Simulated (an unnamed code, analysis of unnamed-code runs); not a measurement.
## A defect in a sheet: V_Ca in monolayer CaHBr

Question: what does V_Ca cost in monolayer CaHBr, which spin state does it take, and where do its states lie against the vacuum level? Model: a cell of 54 host atoms with 1 Ca taken out, with vacuum above and below.

Calculated with the unnamed code; plane-wave PAW DFT, PBE and PBE0; supercells relaxed in a periodic cell with vacuum, the primitive cell and the final single points with the Coulomb interaction cut along the normal.

This is a report of a sequence of runs, with most program output left out.

**1. The starting structure**

The cell holds 53 atoms: 17 Ca, 18 H and 18 Br. Cell: a = 11.489 Å, b = 11.489 Å, c = 38.000 Å, α = 90.0°, β = 90.0°, γ = 90.0°. It derives from CaHBr (CaHBr monolayer (from P4/nmm)), repeated 3×3×1. Vacuum lies along c. Nearest the centre at fractional (0.500, 0.500, 0.466): H32 at 2.31 Å, H45 at 2.31 Å, H27 at 2.31 Å, H26 at 2.31 Å, Br53 at 3.04 Å, Br47 at 3.04 Å, Br35 at 3.04 Å, Br29 at 3.04 Å.

Structure file:

```xyz
53
Lattice="11.4891 0.0000 0.0000 0.0000 11.4891 0.0000 0.0000 0.0000 38.0000" Properties=species:S:1:pos:R:3
Ca    0.0000    0.0000   20.2971
Ca    1.9149    1.9149   17.7029
H     1.9149    0.0000   19.0000
H     0.0000    1.9149   19.0000
Br    1.9149    1.9149   21.6770
Br    0.0000    0.0000   16.3230
Ca    0.0000    3.8297   20.2971
Ca    1.9149    5.7446   17.7029
H     1.9149    3.8297   19.0000
H     0.0000    5.7446   19.0000
Br    1.9149    5.7446   21.6770
Br    0.0000    3.8297   16.3230
Ca    0.0000    7.6594   20.2971
Ca    1.9149    9.5743   17.7029
H     1.9149    7.6594   19.0000
H     0.0000    9.5743   19.0000
Br    1.9149    9.5743   21.6770
Br    0.0000    7.6594   16.3230
Ca    3.8297    0.0000   20.2971
Ca    5.7446    1.9149   17.7029
H     5.7446    0.0000   19.0000
H     3.8297    1.9149   19.0000
Br    5.7446    1.9149   21.6770
Br    3.8297    0.0000   16.3230
Ca    3.8297    3.8297   20.2971
H     5.7446    3.8297   19.0000
H     3.8297    5.7446   19.0000
Br    5.7446    5.7446   21.6770
Br    3.8297    3.8297   16.3230
Ca    3.8297    7.6594   20.2971
Ca    5.7446    9.5743   17.7029
H     5.7446    7.6594   19.0000
H     3.8297    9.5743   19.0000
Br    5.7446    9.5743   21.6770
Br    3.8297    7.6594   16.3230
Ca    7.6594    0.0000   20.2971
Ca    9.5743    1.9149   17.7029
H     9.5743    0.0000   19.0000
H     7.6594    1.9149   19.0000
Br    9.5743    1.9149   21.6770
Br    7.6594    0.0000   16.3230
Ca    7.6594    3.8297   20.2971
Ca    9.5743    5.7446   17.7029
H     9.5743    3.8297   19.0000
H     7.6594    5.7446   19.0000
Br    9.5743    5.7446   21.6770
Br    7.6594    3.8297   16.3230
Ca    7.6594    7.6594   20.2971
Ca    9.5743    9.5743   17.7029
H     9.5743    7.6594   19.0000
H     7.6594    9.5743   19.0000
Br    9.5743    9.5743   21.6770
Br    7.6594    7.6594   16.3230
```

The cell's shortest repeat is 11.5 Å.

**2. The perfect sheet**

One layer is cut from the bulk crystal and relaxed, atoms and in-plane cell, with the Coulomb interaction cut along the normal so that the layer doesn't feel its images.

cell/input.yaml

```yaml
crystal:
  lattice:
    - [3.858, 0.0, 0.0]
    - [0.0, 3.858, 0.0]
    - [0.0, 0.0, 29.22126]
  atoms:
    - { symbol: Ca, position: [0.0, 0.0, 0.5379019] }
    - { symbol: Ca, position: [0.5, 0.5, 0.4620981] }
    - { symbol: H, position: [0.5, 0.0, 0.5] }
    - { symbol: H, position: [0.0, 0.5, 0.5] }
    - { symbol: Br, position: [0.5, 0.5, 0.5893401] }
    - { symbol: Br, position: [0.0, 0.0, 0.4106599] }
  periodic: [true, true, false]
basis:
  ecutwfc: 420
  xc_grid: 2
hamiltonian:
  xc: pbe
kpoints:
  mp_grid: { grid: [9, 9, 1] }
scf:
  occupations: { method: fermi_dirac, width: 0.02 }
  max_iter: 100
relax:
  f_tol: 0.005
  max_steps: 60
  cell: {}
output:
  forces: true
checkpoint:
  write: "../cell.run"
  compress: false
  write_wavefunctions: false
  write_every: 100000
```

Started as:

```console
$ dft run input.yaml --threads 4 --pin off --max-ram 10362MiB --backend cpu --events-out ev --progress --plain --runs-dir out
```

Wall time 12 s (4 threads of Intel Xeon 6975P-C (Granite Rapids), shared host); peak memory 0.82 GiB; 45 s of CPU time.

The in-plane vectors went from 3.858 and 3.858 Å, as in the bulk, to 3.830 and 3.830 Å; the layer is 5.35 Å thick between its outer atoms.

**3. Does the sheet stay flat and symmetric?**

The defect-free supercell is relaxed from atoms displaced by 0.08 Å at random. A buckling or a charge-density wave of the sheet itself would otherwise be counted to the defect.

pristine.relax/input.yaml

```yaml
crystal:
  lattice:
    - [11.4891101641, 0.0, 0.0]
    - [0.0, 11.4891101641, 0.0]
    - [0.0, 0.0, 17.0]
  atoms:
    - { symbol: Ca, position: [0.0, 0.0, 0.5762996175] }
    - { symbol: Ca, position: [0.1666666667, 0.1666666667, 0.4237003825] }
    - { symbol: H, position: [0.1666666667, 0.0, 0.5] }
    - { symbol: H, position: [0.0, 0.1666666667, 0.5] }
[... 44 atom lines left out ...]
    - { symbol: Ca, position: [0.6666666667, 0.6666666667, 0.5762996175] }
    - { symbol: Ca, position: [0.8333333333, 0.8333333333, 0.4237003825] }
    - { symbol: H, position: [0.8333333333, 0.6666666667, 0.5] }
    - { symbol: H, position: [0.6666666667, 0.8333333333, 0.5] }
    - { symbol: Br, position: [0.8333333333, 0.8333333333, 0.6574693028] }
    - { symbol: Br, position: [0.6666666667, 0.6666666667, 0.3425306972] }
basis:
  ecutwfc: 420
  xc_grid: 2
hamiltonian:
  xc: pbe
kpoints:
  mp_grid: { grid: [2, 2, 1] }
scf:
  occupations: { method: fermi_dirac, width: 0.01 }
  max_iter: 100
output:
  forces: true
relax:
  f_tol: 0.015
  max_steps: 100
  random_displacement: { amplitude: 0.08, seed: 5946 }
```

Wall time 51 s (4 threads); peak memory 7.8 GiB.

At a 2×2×1 Γ-centred mesh the symmetric supercell lies within 1 meV an atom of the primitive cell's dense mesh.

It returns to the energy of the symmetric cell, so the symmetric sheet is kept as the host.

**4. Band edges against the vacuum level**

With the interaction cut along the normal, the potential far from the sheet is the zero of energy, so band edges and defect states of different cells share one scale, as long as a cell has no dipole along the normal.

host/input.yaml

```yaml
crystal:
  lattice:
    - [3.829703388, 0.0, 0.0]
    - [0.0, 3.829703388, 0.0]
    - [0.0, 0.0, 38.0]
  atoms:
    - { symbol: Ca, position: [0.0, 0.0, 0.5341340394] }
    - { symbol: Ca, position: [0.5, 0.5, 0.4658659606] }
    - { symbol: H, position: [0.5, 0.0, 0.5] }
    - { symbol: H, position: [0.0, 0.5, 0.5] }
    - { symbol: Br, position: [0.5, 0.5, 0.5704467933] }
    - { symbol: Br, position: [0.0, 0.0, 0.4295532067] }
  periodic: [true, true, false]
basis:
  ecutwfc: 420
  xc_grid: 2
hamiltonian:
  xc: pbe
kpoints:
  mp_grid: { grid: [6, 6, 1] }
  band_path: { path: [VBM, CBM], npoints: 1 }
scf:
  occupations: { method: fixed }
  max_iter: 100
output:
  forces: true
  eigenvalues: true
  write_potential: true
  volumetric_format: npy
```

Run time: 4.4 s. Hardware: 4 threads; peak memory 0.82 GiB.

The band edges were searched for over the zone, on the density of this mesh. The valence top lies 6.85 eV and the conduction bottom 2.63 eV below the vacuum level: a gap of 4.22 eV.

**5. Relaxing the neutral defect**

Atoms start from random displacements, so no symmetry is imposed. The relaxation runs in a plain periodic cell, 19 Å high against 38 Å with the cut-off, with 14 Å between the perfect sheet and its image; that is cheaper, but a defect with a dipole feels the field of its images there. Several total moments are run in turn (0 without spin polarisation, the others held), because an open shell can settle in more than one spin state.

q0.relax_smeared/input.yaml

```yaml
crystal:
  lattice:
    - [11.48911016, 0.0, 0.0]
    - [0.0, 11.48911016, 0.0]
    - [0.0, 0.0, 19.0]
  atoms:
    - { symbol: Ca, position: [0.0, 0.0, 0.56826808] }
    - { symbol: Ca, position: [0.16666667, 0.16666667, 0.43173192] }
    - { symbol: H, position: [0.16666667, 0.0, 0.5] }
    - { symbol: H, position: [0.0, 0.16666667, 0.5] }
    - { symbol: Br, position: [0.16666667, 0.16666667, 0.64089359] }
    - { symbol: Br, position: [0.0, 0.0, 0.35910641] }
    - { symbol: Ca, position: [0.0, 0.33333333, 0.56826808] }
    - { symbol: Ca, position: [0.16666667, 0.5, 0.43173192] }
[... 41 atom lines left out ...]
    - { symbol: H, position: [0.83333333, 0.66666667, 0.5] }
    - { symbol: H, position: [0.66666667, 0.83333333, 0.5] }
    - { symbol: Br, position: [0.83333333, 0.83333333, 0.64089359] }
    - { symbol: Br, position: [0.66666667, 0.66666667, 0.35910641] }
basis:
  ecutwfc: 420
  xc_grid: 2
hamiltonian:
  xc: pbe
kpoints:
  mp_grid: { grid: [2, 2, 1] }
scf:
  occupations: { method: fermi_dirac, width: 0.01 }
  max_iter: 100
output:
  forces: true
relax:
  f_tol: 0.02
  max_steps: 80
  random_displacement: { amplitude: 0.05, seed: 5896 }
```

The job ended after 6 min (4 threads; peak memory 8.4 GiB).

In the next tables energies count from the displaced start, and moves from the positions in the input.

Relaxation path (22 of 28):

```
step  energy less that of the first step (eV)  largest force component (eV/Å)
   1                                   0.0000                          0.5527
   2                                  -0.4726                          0.3457
   4                                  -0.6704                          0.0926
   5                                  -0.6965                          0.1248
   6                                  -0.8395                          0.4036
   7                                  -1.1566                          0.8189
   9                                  -1.9573                          1.5614
  10                                  -2.4513                          1.7971
  11                                  -3.3566                          1.2579
  13                                  -3.7319                          0.6789
  14                                  -3.9342                          0.5465
  15                                  -4.1673                          0.3728
  16                                  -4.3405                          0.7594
  18                                  -4.4635                          1.1309
  19                                  -4.5269                          0.1867
  20                                  -4.4886                          0.2670
  22                                  -4.5605                          0.0785
  23                                  -4.5665                          0.0872
  24                                  -4.5673                          0.0257
  25                                  -4.5678                          0.0062
  27                                  -4.5683                          0.0083
  28                                  -4.5684                          0.0046
```

Relaxation steps 12, 20 were tried and not accepted.

The atoms that moved most (Å, from the sites as typed, ahead of the random displacement, the mean shift of all atoms taken out):

```
atom      dx      dy      dz  length
 H45  -0.969  -1.000  -0.573   1.506
 H26   0.562   1.291  -0.026   1.408
Ca42   0.125  -0.123   0.296   0.344
 H32   0.081   0.151   0.216   0.276
 H27  -0.148  -0.079   0.216   0.273
Ca43   0.098  -0.007  -0.213   0.234
Ca20   0.010  -0.095  -0.212   0.233
Ca48  -0.028   0.178   0.133   0.224
```

The atoms nearest to the centre after the run:

```
atom  distance (Å)
 H26         1.521
 H45         1.552
 H27         2.558
 H32         2.565
Br29         3.030
Br53         3.037
Br35         3.076
Br47         3.205
```

Among the atoms that came to bonding distance: H45–H26 0.77 Å (from 2.71).

All neutral relaxations:

```
moment (μB)  filling        outcome  structures computed  largest displacement from the input (Å)  added thickness (Å)     time
          0    fixed  not converged                    -                                        -                    -     83 s
          0  smeared      converged                   28                                     1.51                 0.16    6 min
          2  smeared  not converged                    -                                        -                    -  4.7 min
```

With the common shift of the atoms taken out, the largest displacement is 1.51 Å, and the sheet with its defect is 0.16 Å thicker than the perfect one.

(Part 1 of 2 ends here.)

[Logs are printed without paths, hosts, clocks, repeated set-up lines and the standing remarks that a program may print on its own settings, such as how far it seeks lower states.]

[Hosts, paths, dates, database ids (printed as entryN), source tags and the programs' standing remarks are cut or masked in the printed files.]

[Maps of the electrostatic potential energy from the unnamed code leave out the sawtooth potential of an applied field or a dipole correction, so their vacuum need not be flat.]
